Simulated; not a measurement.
# The substitutional impurity Cu_Si in SiO2 (P3_121) at charge −1

How does the lattice of SiO2 (P3_121) respond to Cu_Si at charge −1, and which states lie at the filling edge? The model is a cell of 72 host atoms with 1 Si taken out and 1 Cu put in.

Program: an electronic-structure code. Level of theory: plane-wave PAW DFT, r2SCAN; relaxation and single points of a defect supercell at fixed charge in a uniform background. Results are calculated unless marked as measured.

## Step 1: The starting structure

The cell holds 72 atoms: 23 Si, 48 O and 1 Cu. Its edges and angles: a = 9.842 Å, b = 9.842 Å, c = 10.833 Å, α = 90.0°, β = 90.0°, γ = 120.0°. It derives from SiO2 (space group P3_121). Nearest the centre at fractional (0.266, 0.266, 0.500): Cu10 at 0.00 Å, O9 at 1.61 Å, O14 at 1.61 Å, O16 at 1.62 Å, O4 at 1.62 Å, Si30 at 3.06 Å, Si38 at 3.06 Å, Si12 at 3.06 Å. The cell carries charge −1.

Known beforehand: the electronic dielectric constant, (2.49, 2.49, 2.52), and the static one, (4.64, 4.64, 4.86), computed on the host (DFPT, PBEsol, on the r2SCAN cell), and a cell off the functional's own equilibrium shifts the ionic part.

The cell's shortest repeat is 9.8 Å.

## Step 2: Geometry, r2SCAN

Random displacements of about 0.05 Å break the site symmetry at the start, so that the relaxation can reach a distorted minimum if there is one. Forces are taken at one point at (¼, ¼, ¼). The cell holds 1 electron more than the neutral one, with a uniform background that keeps it neutral on the whole.

A first try with fixed occupations did not converge (60 cycles in all, 64 s). This run has a Fermi–Dirac width of 0.01 eV.

Contents of qm1.relax_smeared/input.yaml:

```yaml
crystal:
  lattice:
    - [9.84220413, 0.0, 0.0]
    - [-4.92110207, 8.52359881, 0.0]
    - [0.0, 0.0, 10.83306953]
  atoms:
    - { symbol: Si, position: [0.26551436, 0.26551436, 0.0] }
    - { symbol: Si, position: [0.0, 0.23448564, 0.33333333] }
    - { symbol: Si, position: [0.23448564, 0.0, 0.16666667] }
    - { symbol: O, position: [0.13451903, 0.2066065, 0.39229212] }
    - { symbol: O, position: [0.2933935, 0.42791253, 0.05895878] }
    - { symbol: O, position: [0.07208747, 0.36548097, 0.22562545] }
    - { symbol: O, position: [0.2066065, 0.13451903, 0.10770788] }
    - { symbol: O, position: [0.36548097, 0.07208747, 0.27437455] }
    - { symbol: O, position: [0.42791253, 0.2933935, 0.44104122] }
    - { symbol: Cu, position: [0.26551436, 0.26551436, 0.5] }
    - { symbol: Si, position: [0.0, 0.23448564, 0.83333333] }
    - { symbol: Si, position: [0.23448564, 0.0, 0.66666667] }
    - { symbol: O, position: [0.13451903, 0.2066065, 0.89229212] }
    - { symbol: O, position: [0.2933935, 0.42791253, 0.55895878] }
    - { symbol: O, position: [0.07208747, 0.36548097, 0.72562545] }
    - { symbol: O, position: [0.2066065, 0.13451903, 0.60770788] }
    - { symbol: O, position: [0.36548097, 0.07208747, 0.77437455] }
    - { symbol: O, position: [0.42791253, 0.2933935, 0.94104122] }
    - { symbol: Si, position: [0.26551436, 0.76551436, 0.0] }
    - { symbol: Si, position: [0.0, 0.73448564, 0.33333333] }
    - { symbol: Si, position: [0.23448564, 0.5, 0.16666667] }
    - { symbol: O, position: [0.13451903, 0.7066065, 0.39229212] }
    - { symbol: O, position: [0.2933935, 0.92791253, 0.05895878] }
    - { symbol: O, position: [0.07208747, 0.86548097, 0.22562545] }
    - { symbol: O, position: [0.2066065, 0.63451903, 0.10770788] }
    - { symbol: O, position: [0.36548097, 0.57208747, 0.27437455] }
    - { symbol: O, position: [0.42791253, 0.7933935, 0.44104122] }
    - { symbol: Si, position: [0.26551436, 0.76551436, 0.5] }
    - { symbol: Si, position: [0.0, 0.73448564, 0.83333333] }
    - { symbol: Si, position: [0.23448564, 0.5, 0.66666667] }
    - { symbol: O, position: [0.13451903, 0.7066065, 0.89229212] }
    - { symbol: O, position: [0.2933935, 0.92791253, 0.55895878] }
    - { symbol: O, position: [0.07208747, 0.86548097, 0.72562545] }
    - { symbol: O, position: [0.2066065, 0.63451903, 0.60770788] }
    - { symbol: O, position: [0.36548097, 0.57208747, 0.77437455] }
    - { symbol: O, position: [0.42791253, 0.7933935, 0.94104122] }
    - { symbol: Si, position: [0.76551436, 0.26551436, 0.0] }
    - { symbol: Si, position: [0.5, 0.23448564, 0.33333333] }
    - { symbol: Si, position: [0.73448564, 0.0, 0.16666667] }
    - { symbol: O, position: [0.63451903, 0.2066065, 0.39229212] }
    - { symbol: O, position: [0.7933935, 0.42791253, 0.05895878] }
    - { symbol: O, position: [0.57208747, 0.36548097, 0.22562545] }
    - { symbol: O, position: [0.7066065, 0.13451903, 0.10770788] }
    - { symbol: O, position: [0.86548097, 0.07208747, 0.27437455] }
    - { symbol: O, position: [0.92791253, 0.2933935, 0.44104122] }
    - { symbol: Si, position: [0.76551436, 0.26551436, 0.5] }
    - { symbol: Si, position: [0.5, 0.23448564, 0.83333333] }
    - { symbol: Si, position: [0.73448564, 0.0, 0.66666667] }
    - { symbol: O, position: [0.63451903, 0.2066065, 0.89229212] }
    - { symbol: O, position: [0.7933935, 0.42791253, 0.55895878] }
    - { symbol: O, position: [0.57208747, 0.36548097, 0.72562545] }
    - { symbol: O, position: [0.7066065, 0.13451903, 0.60770788] }
    - { symbol: O, position: [0.86548097, 0.07208747, 0.77437455] }
    - { symbol: O, position: [0.92791253, 0.2933935, 0.94104122] }
    - { symbol: Si, position: [0.76551436, 0.76551436, 0.0] }
    - { symbol: Si, position: [0.5, 0.73448564, 0.33333333] }
    - { symbol: Si, position: [0.73448564, 0.5, 0.16666667] }
    - { symbol: O, position: [0.63451903, 0.7066065, 0.39229212] }
    - { symbol: O, position: [0.7933935, 0.92791253, 0.05895878] }
    - { symbol: O, position: [0.57208747, 0.86548097, 0.22562545] }
    - { symbol: O, position: [0.7066065, 0.63451903, 0.10770788] }
    - { symbol: O, position: [0.86548097, 0.57208747, 0.27437455] }
    - { symbol: O, position: [0.92791253, 0.7933935, 0.44104122] }
    - { symbol: Si, position: [0.76551436, 0.76551436, 0.5] }
    - { symbol: Si, position: [0.5, 0.73448564, 0.83333333] }
    - { symbol: Si, position: [0.73448564, 0.5, 0.66666667] }
    - { symbol: O, position: [0.63451903, 0.7066065, 0.89229212] }
    - { symbol: O, position: [0.7933935, 0.92791253, 0.55895878] }
    - { symbol: O, position: [0.57208747, 0.86548097, 0.72562545] }
    - { symbol: O, position: [0.7066065, 0.63451903, 0.60770788] }
    - { symbol: O, position: [0.86548097, 0.57208747, 0.77437455] }
    - { symbol: O, position: [0.92791253, 0.7933935, 0.94104122] }
  host:
    repeats: [2, 2, 2]
    atoms:
      - { symbol: Si, position: [0.53102872, 0.53102872, 0.0] }
      - { symbol: Si, position: [0.0, 0.46897128, 0.66666667] }
      # ... 7 more atoms of the perfect host
total_charge: -1
basis:
  ecutwfc: 500
  xc_grid: 2
hamiltonian:
  xc: r2scan
  pseudopotentials: { kind: paw, paw: { folder: soft_1 } }
kpoints:
  mp_grid: { grid: [1, 1, 1], shift: [0.25, 0.25, 0.25] }
scf:
  occupations: { method: fermi_dirac, width: 0.01 }
  max_iter: 60
output:
  forces: true
  charged_corrections:
    epsilon: [2.49, 2.49, 2.52]
    static_epsilon: [4.64, 4.64, 4.86]
    defect_position: [0.265514, 0.265514, 0.5]
relax:
  f_tol: 0.02
  max_steps: 80
  random_displacement: { amplitude: 0.05, seed: 3181 }
checkpoint:
  write: "../qm1.relax_smeared.run"
  compress: false
  write_wavefunctions: true
  write_every: 100000
```

Command:

```console
dft run input.yaml --threads 4 --pin off --max-ram 15073MiB --backend cpu --events-out ev --progress --plain --runs-dir out
```

Numbers of over 12 decimals in the logs are rounded to 6 here.

Log:

```text
[... repeated set-up lines and file paths are left out, and long positions are rounded to six places ...]
Engine: dft, aarch64-unknown-linux-gnu
Pseudopotentials: kind: paw
Pseudopotential: Si, paw, valence charge 4, recommended cutoff 500 eV (meta_gga), soft_1/Si.paw
Pseudopotential: O, paw, valence charge 6, recommended cutoff 500 eV (meta_gga), soft_1/O.paw
Pseudopotential: Cu, paw, valence charge 19, recommended cutoff 500 eV (meta_gga), soft_1/Cu.paw
Functional definition: r2SCAN
  parameter k0 = 0.174
  parameter k1 = 0.065
  parameter a1 = 4.9479
  exchange = r2scan_x(k0 = k0, k1 = k1, a1 = a1)
  correlation = r2scan_c
Crystal: 72 atoms, lattice volume = 908.797 Å³
Basis set: ecut = 500 eV, 23025 PW (Γ), exchange–correlation on 144×144×160 points (8 copies of the dense FFT grid, shifted against one another)
Bands: 272, of which v1, the nominal top of the filled ones, is band 200 counted from 1 (199 counted from 0)
Symmetry: 1 space group operations
k-points: 1
Non-local potential: Si, projectors of the file, l = 0: 2, l = 1: 2, l = 2: 1
Non-local potential: O, projectors of the file, l = 0: 2, l = 1: 2, l = 2: 1
Non-local potential: Cu, projectors of the file, l = 0: 3, l = 1: 2, l = 2: 3, l = 3: 1
PAW form: soft (Blöchl's): semilocal exchange-correlation on the pseudo side does not see the compensation charge
PAW frozen core: Si, regenerated for the run's functional (the file was generated under x = pbe(κ = 0.804, μ = 0.219515), c = pbe(β = 0.066725))
PAW frozen core: O, regenerated for the run's functional (the file was generated under x = pbe(κ = 0.804, μ = 0.219515), c = pbe(β = 0.066725))
PAW frozen core: Cu, regenerated for the run's functional (the file was generated under x = pbe(κ = 0.804, μ = 0.219515), c = pbe(β = 0.066725))
PAW one-centre angular grid: Si, 302 points (default); XC on 160 Gauss nodes
PAW one-centre angular grid: O, 302 points (default); XC on 160 Gauss nodes
PAW one-centre angular grid: Cu, 590 points (default); XC on 160 Gauss nodes
Initial density: superposition of atomic densities (chi_scale 0.1, normalization cell, long waves kept (reshape's long-wave potential 0.46 eV rms))
Initial wavefunctions: pseudopotential atomic-orbital guess
Functional: x = r2scan, c = r2scan; τ floored in thin density (d = 2e-4 eV/Å³)
SCF iter   1: F=—  HF=-48723.285436 eV  |F-HF|=—  |Δ(HF+E_count)|=         —  Δρ=1.37e-1  dr2=1.90e2  dr2_τ=1.54e1  ethr=3.10e-3  ⟨swp⟩=6.0  Hψ=1207  notcnv=0  defer=23
preconditioner: auto → Resta (q_TF=auto, 2.380 Å⁻¹)  ε∞=2.7  [insulator: Δε(μ)=0.088 eV  Ē_g=18.978 eV  σ=0.010 eV  W_gap=0.98  n_scr=212 (ndim 8)  ℏωp=24.4 eV  f_vac=0.008  D(μ)=5.47/eV (n_scr^D=20)  ε∞_Penn≈2.7]
SCF iter   2: F=—  HF=-48701.433364 eV  |F-HF|=—  |Δ(HF+E_count)|=    2.19e1  Δρ=1.83e-1  dr2=2.75e2  dr2_τ=3.91e0  ethr=3.10e-3  ⟨swp⟩=5.0  Hψ=548  notcnv=0  defer=66
SCF iter   3: F=—  HF=-48704.416365 eV  |F-HF|=—  |Δ(HF+E_count)|=    2.98e0  Δρ=8.77e-2  dr2=5.71e1  dr2_τ=9.87e-1  ethr=3.10e-3  ⟨swp⟩=4.0  Hψ=881  notcnv=0  defer=65
SCF iter   4: F=—  HF=-48696.837598 eV  |F-HF|=—  |Δ(HF+E_count)|=    7.58e0  Δρ=5.51e-2  dr2=2.41e1  dr2_τ=6.17e-1  ethr=3.10e-3  ⟨swp⟩=2.0  Hψ=518  notcnv=0  defer=67
SCF iter   5: F=—  HF=-48694.813684 eV  |F-HF|=—  |Δ(HF+E_count)|=    2.02e0  Δρ=3.45e-2  dr2=1.07e1  dr2_τ=6.83e-1  ethr=3.10e-3  ⟨swp⟩=3.0  Hψ=520  notcnv=0  defer=65
SCF iter   6: F=—  HF=-48693.797053 eV  |F-HF|=—  |Δ(HF+E_count)|=    1.02e0  Δρ=1.59e-2  dr2=1.78e0  dr2_τ=7.35e-2  ethr=2.67e-3  ⟨swp⟩=3.0  Hψ=320  notcnv=0  defer=67
SCF iter   7: F=—  HF=-48693.633917 eV  |F-HF|=—  |Δ(HF+E_count)|=   1.63e-1  Δρ=1.84e-2  dr2=1.52e0  dr2_τ=8.36e-2  ethr=4.44e-4  ⟨swp⟩=2.0  Hψ=469  notcnv=0  defer=67
SCF iter   8: F=—  HF=-48693.555196 eV  |F-HF|=—  |Δ(HF+E_count)|=   7.87e-2  Δρ=1.17e-2  dr2=5.92e-1  dr2_τ=3.71e-2  ethr=3.80e-4  ⟨swp⟩=1.0  Hψ=313  notcnv=0  defer=67
SCF iter   9: F=—  HF=-48693.494059 eV  |F-HF|=—  |Δ(HF+E_count)|=   6.11e-2  Δρ=6.92e-3  dr2=1.97e-1  dr2_τ=7.72e-3  ethr=1.48e-4  ⟨swp⟩=2.0  Hψ=313  notcnv=0  defer=67
SCF iter  10: F=—  HF=-48693.477147 eV  |F-HF|=—  |Δ(HF+E_count)|=   1.69e-2  Δρ=4.74e-3  dr2=9.50e-2  dr2_τ=4.51e-3  ethr=4.93e-5  ⟨swp⟩=2.0  Hψ=321  notcnv=0  defer=67
SCF iter  11: F=—  HF=-48693.470922 eV  |F-HF|=—  |Δ(HF+E_count)|=   6.23e-3  Δρ=2.27e-3  dr2=2.26e-2  dr2_τ=1.87e-3  ethr=2.38e-5  ⟨swp⟩=2.0  Hψ=314  notcnv=0  defer=67
SCF iter  12: F=—  HF=-48693.470505 eV  |F-HF|=—  |Δ(HF+E_count)|=   4.16e-4  Δρ=1.94e-3  dr2=1.38e-2  dr2_τ=3.48e-4  ethr=5.65e-6  ⟨swp⟩=2.0  Hψ=211  notcnv=0  defer=67
SCF iter  13: F=—  HF=-48693.470521 eV  |F-HF|=—  |Δ(HF+E_count)|=   1.59e-5  Δρ=1.23e-3  dr2=5.45e-3  dr2_τ=3.00e-4  ethr=3.45e-6  ⟨swp⟩=2.0  Hψ=362  notcnv=0  defer=67
SCF iter  14: F=—  HF=-48693.470907 eV  |F-HF|=—  |Δ(HF+E_count)|=   3.86e-4  Δρ=1.36e-3  dr2=6.56e-3  dr2_τ=2.66e-4  ethr=1.36e-6  ⟨swp⟩=2.0  Hψ=309  notcnv=0  defer=67
SCF iter  15: F=—  HF=-48693.470594 eV  |F-HF|=—  |Δ(HF+E_count)|=   3.13e-4  Δρ=3.46e-4  dr2=3.83e-4  dr2_τ=1.52e-5  ethr=1.36e-6  ⟨swp⟩=1.0  Hψ=313  notcnv=0  defer=67
SCF iter  16: F=—  HF=-48693.470628 eV  |F-HF|=—  |Δ(HF+E_count)|=   3.42e-5  Δρ=3.75e-4  dr2=4.12e-4  dr2_τ=1.90e-5  ethr=9.58e-8  ⟨swp⟩=2.0  Hψ=212  notcnv=0  defer=67
SCF iter  17: F=—  HF=-48693.470617 eV  |F-HF|=—  |Δ(HF+E_count)|=   1.11e-5  Δρ=1.80e-4  dr2=8.98e-5  dr2_τ=4.47e-6  ethr=9.58e-8  ⟨swp⟩=2.0  Hψ=206  notcnv=0  defer=67
SCF iter  18: F=—  HF=-48693.470615 eV  |F-HF|=—  |Δ(HF+E_count)|=   2.34e-6  Δρ=1.08e-4  dr2=3.67e-5  dr2_τ=1.36e-6  ethr=2.25e-8  ⟨swp⟩=2.0  Hψ=210  notcnv=0  defer=67
SCF iter  19: F=-48693.470611 eV  HF=-48693.470614 eV  |F-HF|=2.28e-6  |Δ(HF+E_count)|=   1.36e-6  Δρ=3.43e-5  dr2=3.35e-6  dr2_τ=1.34e-7  ethr=2.50e-9  ⟨swp⟩=3.0  Hψ=684  notcnv=0
SCF 1 converged in 19 iterations: F = -48693.470611 eV  dr2 = 3.35e-6
  greatest PAW one-centre occupation: 1.001 electrons in one spin orbital (limit 2), on the Cu atom at site 9 (counted from 0), in its partial waves of l = 0
relax step   1: F+E_penalty+E_count = -48693.47061126 eV  Δ(F+E_penalty+E_count) = +0.000e0 eV  max|allowed force component| = 1.108e1 eV/Å  Δτ_max = 0.0000 Å  (19 SCF iters, dr2 threshold 1.00e-5 eV, accepted)
[... the SCF cycles and remarks between the steps are left out from here to the last step ...]
relax step   2: F+E_penalty+E_count = -48697.09304813 eV  Δ(F+E_penalty+E_count) = -3.622e0 eV  max|allowed force component| = 5.544e0 eV/Å  Δτ_max = 0.1175 Å  (13 SCF iters, dr2 threshold 1.00e-4 eV, accepted)
relax step   3: F+E_penalty+E_count = -48699.11170766 eV  Δ(F+E_penalty+E_count) = -2.019e0 eV  max|allowed force component| = 2.318e0 eV/Å  Δτ_max = 0.2000 Å  (13 SCF iters, dr2 threshold 1.00e-4 eV, accepted)
relax step   4: F+E_penalty+E_count = -48699.75531268 eV  Δ(F+E_penalty+E_count) = -6.436e-1 eV  max|allowed force component| = 8.895e-1 eV/Å  Δτ_max = 0.2000 Å  (8 SCF iters, dr2 threshold 1.00e-4 eV, accepted)
relax step   5: F+E_penalty+E_count = -48699.98105938 eV  Δ(F+E_penalty+E_count) = -2.257e-1 eV  max|allowed force component| = 3.936e-1 eV/Å  Δτ_max = 0.2000 Å  (8 SCF iters, dr2 threshold 1.00e-4 eV, accepted)
relax step   6: F+E_penalty+E_count = -48700.09150399 eV  Δ(F+E_penalty+E_count) = -1.104e-1 eV  max|allowed force component| = 1.683e-1 eV/Å  Δτ_max = 0.1334 Å  (8 SCF iters, dr2 threshold 2.28e-5 eV, accepted)
relax step   7: F+E_penalty+E_count = -48700.10292524 eV  Δ(F+E_penalty+E_count) = -1.142e-2 eV  max|allowed force component| = 3.913e-2 eV/Å  Δτ_max = 0.0300 Å  (8 SCF iters, dr2 threshold 5.18e-6 eV, accepted)
relax step   8: F+E_penalty+E_count = -48700.10358769 eV  Δ(F+E_penalty+E_count) = -6.624e-4 eV  max|allowed force component| = 4.498e-2 eV/Å  Δτ_max = 0.0301 Å  (9 SCF iters, accepted)
SCF iter   1: F=—  HF=-48700.098414 eV  |F-HF|=—  |Δ(HF+E_count)|=         —  Δρ=1.02e-3  dr2=3.68e-3  dr2_τ=4.69e-2  ethr=8.60e-6  ⟨swp⟩=5.0  Hψ=760  notcnv=0  defer=67
SCF iter   2: F=—  HF=-48700.103223 eV  |F-HF|=—  |Δ(HF+E_count)|=   4.81e-3  Δρ=5.99e-4  dr2=1.59e-3  dr2_τ=6.84e-5  ethr=9.19e-7  ⟨swp⟩=2.0  Hψ=518  notcnv=0  defer=67
SCF iter   3: F=—  HF=-48700.103663 eV  |F-HF|=—  |Δ(HF+E_count)|=   4.40e-4  Δρ=6.76e-4  dr2=2.70e-3  dr2_τ=5.53e-5  ethr=3.97e-7  ⟨swp⟩=2.0  Hψ=406  notcnv=0  defer=67
SCF iter   4: F=—  HF=-48700.103290 eV  |F-HF|=—  |Δ(HF+E_count)|=   3.72e-4  Δρ=1.18e-4  dr2=6.35e-5  dr2_τ=8.01e-6  ethr=3.97e-7  ⟨swp⟩=2.0  Hψ=406  notcnv=0  defer=67
SCF iter   5: F=—  HF=-48700.104066 eV  |F-HF|=—  |Δ(HF+E_count)|=   7.76e-4  Δρ=4.55e-5  dr2=7.95e-6  dr2_τ=8.34e-7  ethr=1.59e-8  ⟨swp⟩=2.0  Hψ=405  notcnv=0  defer=67
SCF iter   6: F=—  HF=-48700.104071 eV  |F-HF|=—  |Δ(HF+E_count)|=   4.97e-6  Δρ=2.77e-5  dr2=5.82e-6  dr2_τ=5.89e-7  ethr=1.99e-9  ⟨swp⟩=2.0  Hψ=402  notcnv=0  defer=67
SCF iter   7: F=—  HF=-48700.104070 eV  |F-HF|=—  |Δ(HF+E_count)|=   7.59e-7  Δρ=5.71e-6  dr2=2.17e-7  dr2_τ=2.55e-8  ethr=1.46e-9  ⟨swp⟩=2.0  Hψ=357  notcnv=0  defer=67
SCF iter   8: F=-48700.104070 eV  HF=-48700.104070 eV  |F-HF|=3.11e-9  |Δ(HF+E_count)|=  1.89e-10  Δρ=2.57e-6  dr2=4.58e-8  dr2_τ=3.34e-9  ethr=2.50e-11  ⟨swp⟩=5.0  Hψ=832  notcnv=0
SCF 9 converged in 8 iterations: F = -48700.104070 eV  dr2 = 4.58e-8
relax step   9: F+E_penalty+E_count = -48700.10407041 eV  Δ(F+E_penalty+E_count) = -4.827e-4 eV  max|allowed force component| = 1.006e-2 eV/Å  Δτ_max = 0.0140 Å  (8 SCF iters, accepted)
NSCF: frozen V_eff on 1 k-points
the band table was solved once a step of the walk had ended and its energy, with any forces and stress, was formed, with the checks that follow a solve (1311 applications of the Hamiltonian). They found nothing against the state; [...]
iter 1 solved again at ethr=1.15e-11 eV; its pass at ethr=3.10e-3 eV (dr2=4.58e-8 eV) is discarded
SCF iter   1: F=—  HF=-48700.104070 eV  |F-HF|=—  |Δ(HF+E_count)|=         —  Δρ=2.57e-6  dr2=4.58e-8  dr2_τ=3.34e-9  ethr=1.15e-11  ⟨swp⟩=1.0  Hψ=755  notcnv=0
SCF iter   2: F=-48700.104070 eV  HF=-48700.104070 eV  |F-HF|=1.34e-9  |Δ(HF+E_count)|=   1.18e-8  Δρ=1.60e-6  dr2=2.03e-8  dr2_τ=1.50e-9  ethr=1.15e-11  ⟨swp⟩=4.0  Hψ=779  notcnv=0
SCF 10 converged in 2 iterations: F = -48700.104070 eV  dr2 = 2.03e-8
NSCF: frozen V_eff on 1 k-points
the band table was solved once a step of the walk had ended and its energy, with any forces and stress, was formed, with the checks that follow a solve (945 applications of the Hamiltonian). They found nothing against the state; [...]
SCF converged after 2 iterations
Free energy (F): -48700.104070 eV
Harris-Foulkes:  -48700.104070 eV  (|F-HF|=1.34e-9)
Internal energy: -48700.104070 eV  (E = F + TS)
E sigma→0 (E₀):  -48700.104070 eV
Fermi energy:    4.062608 eV
--- Per-component energies (eV) ---
  E_band       = -2514.364051
  E_kinetic    = 9616.642489
  E_local      = -30954.254965  (includes V_loc(G=0)·N_el)
  E_nonlocal   = 3855.565952
  E_hartree    = 11933.473337
  E_xc         = -4738.280499
  E_vxc        = -6272.217727  (∫ρ·V_xc dr)
  E_paw        = -21699.413510  (= ΣΔE_a)
  E_vpaw       = -3019.897541  (= ΣTr[D̂ρ^β])
  E_aug_tail   = 0.013874  (compensation charges beyond the density's cutoff)
  E_vtau       = 392.830355  (kinetic-family band-sum trace: ∫τ·v_τ [+ j·A + Jᵃ·Aᵃ] dr)
  E_ewald      = -16710.258507
  E_core_change = -3.592242  (= ΣΔE_core)
  E_smearing   = -0.000000  (= −TS)
  E_closure    = -0.000000  (closes the sum)
  E_deformation_potential = -11.863311  (in the stress; not in F)
  Σ components = -48700.104070   (vs F -48700.104070, Δ=0.00e0)
--- Forces (eV/Å), atoms counted from 1 ---
  atom   1  Si    -0.00061437    -0.00132130     0.00012975
  atom   2  Si     0.00358451     0.00142007    -0.00094564
  [... 1 atom left out ...]
  atom   4  O     -0.00160847    -0.00086196    -0.00927428
  [... 4 atoms left out ...]
  atom   9  O      0.00112007    -0.00355281     0.00204430
  atom  10  Cu     0.00068429    -0.00058290     0.00010895
  [... 1 atom left out ...]
  atom  12  Si    -0.00139312     0.00547416     0.00065439
  [... 1 atom left out ...]
  atom  14  O     -0.00330840     0.00099600    -0.00070979
  [... 1 atom left out ...]
  atom  16  O      0.00071901    -0.00254066     0.01011167
  [... 13 atoms left out ...]
  atom  30  Si    -0.00138255     0.00188066    -0.00291811
  [... 1 atom left out ...]
  atom  32  O      0.00543142    -0.00443837    -0.00142879
  [... 5 atoms left out ...]
  atom  38  Si     0.00357552    -0.00004979     0.00153015
  [... 34 atoms left out ...]
  max |Σ_I F_I| component: 1.99e-3 eV/Å
--- Charged-cell corrections in eV (Makov–Payne, q = -1.000 e, ε = [4.640, 4.640, 4.860]) ---
  F (periodic)     = -48700.104070  (uncorrected; the corrections below are reported, never added to it)
  E_corr1          = +0.447975  (monopole, q²α_M/2ε̄L, of the cell on which ε is isotropic)
  F Makov-Payne    = -48699.656096  (F + E_corr1; no measured alignment; for a localised charge, not one spread in a band: unchecked)
  no potential alignment in this run, which stands beside a crystal: run the host's input off dft write-host-input, and read the two finished runs by dft place-levels (neither reads a slab, a wire or a sheet, whose cell leaves a vacuum)
--- Band table (eV) ---
  k-point 0: bands = ["-112.7568", "-69.0799", "-68.8471", "-67.7050", [... 264 left out ...] "14.9349", "15.0158", "15.0805", "15.0907"]
--- Relaxed structure (9 steps of the walk, 9 accepted, 0 SCFs on fresh bases) ---
  F+E_penalty+E_count = -48700.10407041 eV   max|allowed force component| = 1.006e-2 eV/Å
  atoms:
    - { symbol: Si, position: [0.268468, 0.268254, -0.000570] }
    - { symbol: Si, position: [0.018180, 0.240423, 0.324450] }
    [... 1 atom left out ...]
    - { symbol: O, position: [0.173766, 0.232174, 0.351255] }
    [... 4 atoms left out ...]
    - { symbol: O, position: [0.436799, 0.246801, 0.459644] }
    - { symbol: Cu, position: [0.277363, 0.277159, 0.499424] }
    [... 1 atom left out ...]
    - { symbol: Si, position: [0.240605, 0.017960, 0.674392] }
    [... 1 atom left out ...]
    - { symbol: O, position: [0.247033, 0.436618, 0.539189] }
    [... 1 atom left out ...]
    - { symbol: O, position: [0.232315, 0.173527, 0.647573] }
    [... 13 atoms left out ...]
    - { symbol: Si, position: [0.219555, 0.503986, 0.664195] }
    [... 1 atom left out ...]
    - { symbol: O, position: [0.278510, 0.937721, 0.557684] }
    [... 5 atoms left out ...]
    - { symbol: Si, position: [0.504170, 0.219323, 0.334644] }
    [... 34 atoms left out ...]
```

Run time: 3.3 min. Hardware: 4 threads of Arm Neoverse V2, shared host; peak memory 2.2 GiB; 13 min of CPU time.

[end of part 1 of 2]

[Logs are printed without paths, hosts, clocks, repeated set-up lines and the standing remarks that a program may print on its own settings, such as how far it seeks lower states.]

[Hosts, paths, dates, database ids (printed as entryN), source tags and the programs' standing remarks are cut or masked in the printed files.]

[A defect's name tells the site on which it was built; relaxed atoms can leave that site.]

[For some hosts the program warned that the k-mesh of the response run may be too coarse for force constants and the static dielectric constant; such warnings are not shown here.]
